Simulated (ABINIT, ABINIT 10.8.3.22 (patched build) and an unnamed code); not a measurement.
**TlBr (Pm-3m): Bethe-Salpeter spectra with ABINIT**

Wanted: excitons and ε₂ of TlBr (Pm-3m), with cost.

Method: PBE and many-body steps on it, plane waves, in ABINIT 10.8.3.22 (patched build) and the unnamed code.

Most raw output is cut from this account.

**1. Set-up**

It takes space group Pm-3m (No. 221, cubic). Conventional cell: a = 3.980 Å, b = 3.980 Å, c = 3.980 Å, α = 90.00°, β = 90.00°, γ = 90.00°. Nearest to Tl lie 8 Br at 3.45 Å. Nearest to Br lie 8 Tl at 3.45 Å. Farther neighbours and most contacts between anions are not listed.

The cell and positions come from the Crystallography Open Database and are kept as given unless a step says otherwise. Spin-orbit coupling is left out unless a step names it.

**2. Empty states on the mesh, 2×2×2 mesh, 44 bands**

This step: ABINIT 10.8.3.22 (patched build); DFT, PBE, plane waves, norm-conserving pseudopotentials.

The sums over transitions need many empty states on a uniform mesh; this step solves for them.

File run.abi:

```
acell 3*1.0 Angstrom
rprim 
  3.980000000000 0.000000000000 0.000000000000
  0.000000000000 3.980000000000 0.000000000000
  0.000000000000 0.000000000000 3.980000000000
ntypat 2
znucl 81 35
natom 2
typat 1 2
xred 
  0.000000000000 0.000000000000 0.000000000000
  0.500000000000 0.500000000000 0.500000000000
pp_dirpath "pseudos"
pseudos "Tl.upf, Br.upf"
ecut 27
ngkpt 2 2 2
nshiftk 1
shiftk 0 0 0
kptopt 1
chksymbreak 0
iscf -2
irdden 1
istwfk *1
nband 44
nbdbuf 4
tolwfr 1e-09
nstep 60
prtvol 0
indata_prefix "in"
outdata_prefix "out"
tmpdata_prefix "tmp"
```

Run with:

```
$ abinit run.abi > log
```

This step gave:

- gap: 1.863 eV
- k of the valence top: 0.5, 0, 0
- k of the conduction bottom: 0.5, 0, 0
- least direct gap: 1.863 eV
- k points computed: 4
- lowest point of the top converged band, above the valence top: 30.63 eV

On this mesh the gap is 1.863 eV.

The density comes from a self-consistent run that is not shown.

**3. Screening, 2×2×2 mesh, 40 bands, screening to 98 eV**

The RPA dielectric matrix is built and inverted for each q.

This step: RPA screening on PBE, plane waves, norm-conserving pseudopotentials.

Edit run.abi of step 2 so:

```diff
@@ -20,10 +20,11 @@
 chksymbreak 0
-iscf -2
-irdden 1
 istwfk *1
-nband 44
-nbdbuf 4
-tolwfr 1e-09
-nstep 60
-prtvol 0
+occopt 1
+irdwfk 1
+optdriver 3
+nband 40
+ecuteps 3.6
+inclvkb 2
+awtr 1
+symchi 1
 indata_prefix "in"
```

Run with:

```
$ abinit run.abi > log
```

Numbers from this step:

```
ε∞ with local fields, on this mesh, along the program's q direction : 15.95
the same without local fields                                       : 18.14
plasma frequency                                                    : 20.91 eV
plane waves in the screening matrix                                 : 147
```

Local fields lower ε∞ by 12 %. On a Γ-centred mesh this coarse the value itself is usually too large, while a short band sum pulls it down.

**4. Self-energy, 2×2×2 mesh, 40 bands, screening to 98 eV**

The self-energy is evaluated for the states that the input lists, and the levels follow from it, in one-shot runs by the linearised quasiparticle equation.

This step: G0W0 on PBE, plane waves, norm-conserving pseudopotentials.

Edit run.abi of step 3 so:

```diff
@@ -23,8 +23,17 @@
 irdwfk 1
-optdriver 3
+optdriver 4
 nband 40
+gwcalctyp 0
+ecutsigx 27
+symsigma 1
+nkptgw 2
+kptgw 
+  0.5000000000 0.0000000000 0.0000000000
+  0.0000000000 0.0000000000 0.0000000000
+bdgw 
+  8 13
+  8 12
 ecuteps 3.6
-inclvkb 2
-awtr 1
-symchi 1
+irdscr 1
+ppmodel 1
 indata_prefix "in"
```

Run with:

```
$ abinit run.abi > log
```

Numbers from this step:

- G0W0 gap on the points computed: 2.270 eV
- starting gap on the mesh: 1.863 eV
- k of the valence top: 0.5, 0, 0
- k of the conduction bottom: 0.5, 0, 0
- least direct G0W0 gap on the computed points: 2.270 eV

The gap on the mesh goes from 1.86 eV to 2.27 eV, a correction of +0.41 eV.

The gap opens by 0.407 eV; the next steps shift the empty bands rigidly by 0.407 eV.

**5. Excitons**

Optical absorption needs the electron-hole interaction, solved here in a basis of vertical transitions on the mesh.

This step: Bethe-Salpeter equation on PBE with a scissors shift, plane waves, norm-conserving pseudopotentials.

Edit run.abi of step 4 so:

```diff
@@ -23,17 +23,17 @@
 irdwfk 1
-optdriver 4
-nband 40
-gwcalctyp 0
-ecutsigx 27
-symsigma 1
-nkptgw 2
-kptgw 
-  0.5000000000 0.0000000000 0.0000000000
-  0.0000000000 0.0000000000 0.0000000000
-bdgw 
-  8 13
-  8 12
+optdriver 99
+bs_calctype 1
+mbpt_sciss 0.407 eV
+bs_loband 7
+nband 13
+bs_exchange_term 1
+bs_coulomb_term 11
+bs_coupling 0
+bs_algorithm 1
+bs_freq_mesh 0 8 0.05 eV
+zcut 0.15 eV
 ecuteps 3.6
+ecutwfn 13.5
+inclvkb 2
 irdscr 1
-ppmodel 1
 indata_prefix "in"
```

Run with:

```
$ abinit run.abi > log
```

This step gave:

| Property | Result |
| --- | --- |
| direct gap of the transition levels | 2.270 eV |
| transitions in the window | 96 |
| first strong exciton (over a fiftieth of the strongest listed) | 2.113 eV |
| lowest state | 2.113 eV |
| binding of the lowest state below the direct gap | 0.1573 eV |
| Coulomb term of one mesh cell | 0.3222 eV |

The binding is 0.49 times the screened Coulomb term of one mesh cell (0.32 eV), so it is not shown settled.

The lowest state lies at 2.113 eV, 0.157 eV under the direct gap.

Lines within 3 meV are set at the lowest of them, and the highest group, which the list may cut short, is left out. Exciton lines, with heights relative to the strongest:

| position (eV) | lines merged | oscillator strength, relative |
| --- | --- | --- |
| 2.113 | 3 | 100 |
| 2.762 | 3 | 64 |
| 2.933 | 3 | 0.0 |
| 4.252 | 3 | 0.0 |
| 4.258 | 1 | 0.0 |
| 4.272 | 2 | 0.0 |

The ε₂ has structure finer than the step of the table below, so its rows give means over 0.25 eV, whole bins alone (the curve runs from 0 to 7.95 eV). Peaks (eV: height): BSE 2.100: 61.6, 2.750: 41.8, 4.300: 20.2, 5.950: 15.9; no electron-hole interaction 2.250: 42.3, 3.050: 50.3, 4.450: 19.7, 5.300: 12.1, 6.200: 19.5; Kohn-Sham, no shift 1.850: 42.7, 2.650: 50.8, 4.050: 19.9, 4.900: 12.2, 5.750: 19.4.

Mean over the three Cartesian directions of q; broadening 0.15 eV; transition window only. Limits: finite bands, cutoff and mesh; exchange with frozen shells missing; no spin-orbit coupling; coarse k mesh; exciton not shown settled in the k mesh. ε₂ against photon energy; means over each step:

| photon energy (eV) | BSE | no electron-hole interaction | Kohn-Sham, no shift |
| --- | --- | --- | --- |
| 0.25 | 0.198 | 0.129 | 0.220 |
| 0.50 | 0.428 | 0.275 | 0.483 |
| 0.75 | 0.735 | 0.459 | 0.857 |
| 1.00 | 1.21 | 0.720 | 1.50 |
| 1.25 | 2.07 | 1.14 | 2.90 |
| 1.50 | 4.02 | 1.95 | 7.43 |
| 1.75 | 10.5 | 3.98 | 28.1 |
| 2.00 | 40.4 | 12.1 | 26.6 |
| 2.25 | 38.2 | 35.3 | 12.3 |
| 2.50 | 19.6 | 17.7 | 27.7 |
| 2.75 | 35.0 | 14.1 | 36.5 |
| 3.00 | 14.6 | 39.0 | 10.2 |
| 3.25 | 5.02 | 24.1 | 4.38 |
| 3.50 | 3.00 | 6.93 | 3.38 |
| 3.75 | 2.84 | 3.74 | 5.38 |
| 4.00 | 5.18 | 3.64 | 15.5 |
| 4.25 | 15.7 | 8.16 | 9.73 |
| 4.50 | 9.71 | 16.4 | 4.28 |
| 4.75 | 3.57 | 6.31 | 7.34 |
| 5.00 | 3.97 | 4.48 | 8.95 |
| 5.25 | 8.41 | 9.70 | 4.04 |
| 5.50 | 5.00 | 6.38 | 6.22 |
| 5.75 | 6.99 | 4.02 | 16.2 |
| 6.00 | 12.9 | 9.80 | 7.56 |
| 6.25 | 4.46 | 15.1 | 3.48 |
| 6.50 | 2.20 | 4.90 | 5.78 |
| 6.75 | 3.40 | 3.83 | 3.76 |
| 7.00 | 2.67 | 6.05 | 1.63 |
| 7.25 | 1.23 | 2.49 | 2.19 |
| 7.50 | 1.66 | 1.59 | 2.37 |
| 7.75 | 2.78 | 2.68 | 1.22 |

**6. Triplet (no exchange term)**

Edit run.abi of step 5 so:

```diff
@@ -28,3 +28,3 @@
 nband 13
-bs_exchange_term 1
+bs_exchange_term 0
 bs_coulomb_term 11
@@ -32,3 +32,3 @@
 bs_algorithm 1
-bs_freq_mesh 0 8 0.05 eV
+bs_freq_mesh 0 6 0.05 eV
 zcut 0.15 eV
```

Run with:

```
$ abinit run.abi > log
```

The lowest triplet lies at 1.953 eV; without spin-orbit coupling triplets are dark, so no spectrum is read.

**7. Beyond Tamm-Dancoff**

Edit run.abi of step 6 so:

```diff
@@ -28,5 +28,5 @@
 nband 13
-bs_exchange_term 0
+bs_exchange_term 1
 bs_coulomb_term 11
-bs_coupling 0
+bs_coupling 1
 bs_algorithm 1
```

Run with:

```
$ abinit run.abi > log
```

This step gave:

| Item | Value |
| --- | --- |
| direct gap of the transition levels | 2.270 eV |
| transitions in the window | 96 |
| lowest state | 2.1 eV |
| binding of the lowest state below the direct gap | 0.1700 eV |
| Coulomb term of one mesh cell | 0.3222 eV |

The binding is 0.53 times the screened Coulomb term of one mesh cell (0.32 eV), so it is not shown settled.

The lowest state lies at 2.100 eV, 0.170 eV under the direct gap.

The ε₂ has structure finer than the step of the table below, so its rows give means over 0.2 eV, whole bins alone (the curve runs from 0 to 5.95 eV). Peaks (eV: height): BSE 2.10: 58.2, 2.75: 41.7, 4.30: 19.8; no electron-hole interaction 2.25: 42.3, 3.05: 50.3, 4.45: 19.7, 5.30: 12.1; Kohn-Sham, no shift 1.85: 42.7, 2.65: 50.8, 4.05: 19.9, 4.90: 12.2, 5.75: 19.4.

Mean over the three Cartesian directions of q; broadening 0.15 eV; transition window only. Limits: finite bands, cutoff and mesh; exchange with frozen shells missing; no spin-orbit coupling; coarse k mesh; exciton not shown settled in the k mesh. Table of ε₂ by photon energy; means over each step:

| photon energy (eV) | BSE | no electron-hole interaction | Kohn-Sham, no shift |
| --- | --- | --- | --- |
| 0.2 | 0.151 | 0.103 | 0.174 |
| 0.4 | 0.317 | 0.213 | 0.368 |
| 0.6 | 0.517 | 0.341 | 0.611 |
| 0.8 | 0.780 | 0.501 | 0.951 |
| 1.0 | 1.16 | 0.717 | 1.49 |
| 1.2 | 1.77 | 1.03 | 2.47 |
| 1.4 | 2.89 | 1.54 | 4.71 |
| 1.6 | 5.38 | 2.49 | 11.9 |
| 1.8 | 12.9 | 4.65 | 34.4 |
| 2.0 | 40.2 | 11.5 | 26.3 |
| 2.2 | 41.9 | 33.7 | 12.3 |
| 2.4 | 18.4 | 27.2 | 16.5 |
| 2.6 | 24.5 | 12.5 | 41.3 |
| 2.8 | 35.4 | 16.0 | 29.6 |
| 3.0 | 13.7 | 40.5 | 9.82 |
| 3.2 | 5.63 | 30.7 | 4.84 |
| 3.4 | 3.36 | 10.2 | 3.45 |
| 3.6 | 2.67 | 4.95 | 3.59 |
| 3.8 | 2.90 | 3.49 | 6.35 |
| 4.0 | 4.93 | 3.58 | 16.1 |
| 4.2 | 13.5 | 6.17 | 12.1 |
| 4.4 | 14.6 | 15.8 | 4.96 |
| 4.6 | 5.34 | 12.6 | 4.38 |
| 4.8 | 3.13 | 5.08 | 8.81 |
| 5.0 | 3.92 | 4.34 | 9.10 |
| 5.2 | 7.88 | 8.59 | 4.27 |
| 5.4 | 5.42 | 9.33 | 4.28 |
| 5.6 | 3.86 | 4.35 | 9.81 |
| 5.8 | 7.88 | 4.22 | 17.1 |

**8. RPA with local fields (no direct term)**

Edit run.abi of step 7 so:

```diff
@@ -29,6 +29,6 @@
 bs_exchange_term 1
-bs_coulomb_term 11
-bs_coupling 1
-bs_algorithm 1
-bs_freq_mesh 0 6 0.05 eV
+bs_coulomb_term 0
+bs_coupling 0
+bs_algorithm 2
+bs_freq_mesh 0 8 0.05 eV
 zcut 0.15 eV
@@ -38,2 +38,4 @@
 irdscr 1
+bs_haydock_niter 300
+bs_haydock_tol -0.02 0
 indata_prefix "in"
```

Run with:

```
$ abinit run.abi > log
```

This step gave:

```
direct gap of the transition levels : 2.270 eV
transitions in the window           : 96
```

**9. Dielectric constant by perturbation theory**

This step: unnamed code; DFT, PBE, linear response to an electric field, plane waves, PAW.

ε∞ sets how strongly the crystal screens. Perturbation theory gives it with local fields and without a sum over empty bands.

File input.yaml:

```yaml
crystal:
  lattice:
    - [3.98, 0.0, 0.0]
    - [0.0, 3.98, 0.0]
    - [0.0, 0.0, 3.98]
  atoms:
    - { symbol: Tl, position: [0.0, 0.0, 0.0] }
    - { symbol: Br, position: [0.5, 0.5, 0.5] }
kpoints:
  mp_grid: { grid: [6, 6, 6] }
hamiltonian:
  xc: pbe
scf:
  occupations: { method: fixed }
dielectric: {}
```

Run with:

```
$ dft run input.yaml --threads 1 --pin off --max-ram 1382MiB --backend cpu --events-out ev --progress --plain --runs-dir out
```

Run time: 16 s. Hardware: 1 thread; peak memory 0.4 GiB.

The field response gives a mean ε∞ of 6.04, which the model screening below takes as its input.

**10. Model screening**

This step: ABINIT 10.8.3.22 (patched build); Bethe-Salpeter equation on PBE with a scissors shift, plane waves, norm-conserving pseudopotentials.

Edit run.abi of step 8 so:

```diff
@@ -29,3 +29,3 @@
 bs_exchange_term 1
-bs_coulomb_term 0
+bs_coulomb_term 21
 bs_coupling 0
@@ -37,3 +37,4 @@
 inclvkb 2
-irdscr 1
+mdf_epsinf 6.04
+irdden 1
 bs_haydock_niter 300
```

Run with:

```
$ abinit run.abi > log
```

Numbers from this step:

```yaml
direct_gap_of_the_transition_levels: 2.270 eV
transitions_in_the_window: 96
coulomb_term_of_one_mesh_cell: 0.8510 eV
```

The ε₂ has structure finer than the step of the table below, so its rows give means over 0.2 eV, whole bins alone (the curve runs from 0 to 7.95 eV). Peaks (eV: height): BSE 1.65: 51.1, 2.35: 47.1, 3.85: 19.6, 5.55: 19.0; no electron-hole interaction 2.25: 42.3, 3.05: 50.3, 4.45: 19.7, 5.30: 12.1, 6.20: 19.5; Kohn-Sham, no shift 1.85: 42.7, 2.65: 50.8, 4.05: 19.9, 4.90: 12.2, 5.75: 19.4.

Mean over the three Cartesian directions of q; broadening 0.15 eV; transition window only. Limits: finite bands, cutoff and mesh; exchange with frozen shells missing; no spin-orbit coupling; coarse k mesh; exciton not shown settled in the k mesh. The ε₂ by photon energy; means over each step:

| photon energy (eV) | BSE | no electron-hole interaction | Kohn-Sham, no shift |
| --- | --- | --- | --- |
| 0.2 | 0.279 | 0.103 | 0.174 |
| 0.4 | 0.602 | 0.213 | 0.368 |
| 0.6 | 1.04 | 0.341 | 0.611 |
| 0.8 | 1.71 | 0.501 | 0.951 |
| 1.0 | 2.97 | 0.717 | 1.49 |
| 1.2 | 5.90 | 1.03 | 2.47 |
| 1.4 | 15.7 | 1.54 | 4.71 |
| 1.6 | 42.7 | 2.49 | 11.9 |
| 1.8 | 28.9 | 4.65 | 34.4 |
| 2.0 | 16.4 | 11.5 | 26.3 |
| 2.2 | 31.3 | 33.7 | 12.3 |
| 2.4 | 37.4 | 27.2 | 16.5 |
| 2.6 | 13.0 | 12.5 | 41.3 |
| 2.8 | 5.57 | 16.0 | 29.6 |
| 3.0 | 3.42 | 40.5 | 9.82 |
| 3.2 | 2.83 | 30.7 | 4.84 |
| 3.4 | 3.34 | 10.2 | 3.45 |
| 3.6 | 6.62 | 4.95 | 3.59 |
| 3.8 | 16.5 | 3.49 | 6.35 |
| 4.0 | 10.7 | 3.58 | 16.1 |
| 4.2 | 4.10 | 6.17 | 12.1 |
| 4.4 | 2.93 | 15.8 | 4.96 |
| 4.6 | 4.39 | 12.6 | 4.38 |
| 4.8 | 7.21 | 5.08 | 8.81 |
| 5.0 | 4.25 | 4.34 | 9.10 |
| 5.2 | 4.36 | 8.59 | 4.27 |
| 5.4 | 10.7 | 9.33 | 4.28 |
| 5.6 | 15.6 | 4.35 | 9.81 |
| 5.8 | 5.95 | 4.22 | 17.1 |
| 6.0 | 3.05 | 9.45 | 7.21 |
| 6.2 | 3.82 | 17.3 | 3.52 |
| 6.4 | 5.25 | 7.49 | 4.33 |
| 6.6 | 2.37 | 3.57 | 6.31 |
| 6.8 | 1.41 | 4.24 | 2.87 |
| 7.0 | 1.69 | 6.37 | 1.59 |
| 7.2 | 3.21 | 2.97 | 1.85 |
| 7.4 | 2.16 | 1.61 | 2.89 |
| 7.6 | 1.35 | 1.82 | 1.65 |
| 7.8 | 1.95 | 2.90 | 1.17 |

**11. Empty states on the mesh, 4×4×4 mesh, 24 bands**

This step: DFT, PBE, plane waves, norm-conserving pseudopotentials.

File run.abi:

```
acell 3*1.0 Angstrom
rprim 
  3.980000000000 0.000000000000 0.000000000000
  0.000000000000 3.980000000000 0.000000000000
  0.000000000000 0.000000000000 3.980000000000
ntypat 2
znucl 81 35
natom 2
typat 1 2
xred 
  0.000000000000 0.000000000000 0.000000000000
  0.500000000000 0.500000000000 0.500000000000
pp_dirpath "pseudos"
pseudos "Tl.upf, Br.upf"
ecut 27
ngkpt 4 4 4
nshiftk 1
shiftk 0.11 0.21 0.31
kptopt 3
chksymbreak 0
iscf -2
irdden 1
istwfk *1
nband 24
nbdbuf 4
tolwfr 1e-09
nstep 60
prtvol 0
indata_prefix "in"
outdata_prefix "out"
tmpdata_prefix "tmp"
```

Run with:

```
$ abinit run.abi > log
```

Numbers from this step:

```yaml
gap: 2.385 eV
k_of_the_valence_top: 0.0275, -0.4475, 0.0775
k_of_the_conduction_bottom: -0.4725, 0.0525, 0.0775
least_direct_gap: 2.392 eV
k_points_computed: 64
lowest_point_of_the_top_converged_band_above_the_valence_top: 14.22 eV
```

On this mesh the gap is 2.385 eV.

**12. Denser, shifted k mesh (4×4×4)**

This step: Bethe-Salpeter equation on PBE with a scissors shift, plane waves, norm-conserving pseudopotentials.

Edit run.abi of step 11 so:

```diff
@@ -20,10 +20,23 @@
 chksymbreak 0
-iscf -2
+istwfk *1
+occopt 1
+irdwfk 1
+optdriver 99
+bs_calctype 1
+mbpt_sciss 0.407 eV
+bs_loband 7
+nband 13
+bs_exchange_term 1
+bs_coulomb_term 21
+bs_coupling 0
+bs_algorithm 2
+bs_freq_mesh 0 9 0.05 eV
+zcut 0.15 eV
+ecuteps 3
+ecutwfn 13.5
+inclvkb 2
+mdf_epsinf 6.04
 irdden 1
-istwfk *1
-nband 24
-nbdbuf 4
-tolwfr 1e-09
-nstep 60
-prtvol 0
+bs_haydock_niter 300
+bs_haydock_tol -0.02 0
 indata_prefix "in"
```

Run with:

```
$ abinit run.abi > log
```

This step gave:

* direct gap of the transition levels: 2.799 eV
* transitions in the window: 768
* Coulomb term of one mesh cell: 0.4255 eV

[end of part 1 of 2]

[Paths, hosts, dates, memory and timing lines, banners, echoed tables and standing remarks are left out of the program output.]

[Logs are printed without paths, hosts, clocks, repeated set-up lines and the standing remarks that a program may print on its own settings, such as how far it seeks lower states.]

[Runs of the session that timed out or met a known fault of the program may be left out.]

[Hosts, paths, dates, database ids (printed as entryN), source tags and the programs' standing remarks are cut or masked in the printed files.]

[G0W0 gaps are taken among the corrected bands and points alone; a level outside them can change the order at an edge.]

[Where the unnamed code stands beside ABINIT at settings called matched, ABINIT's density can come from a denser mesh and the files from another edition; pairs whose starting gaps differed by over 0.03 eV were left out, so agreement reads better than it is.]
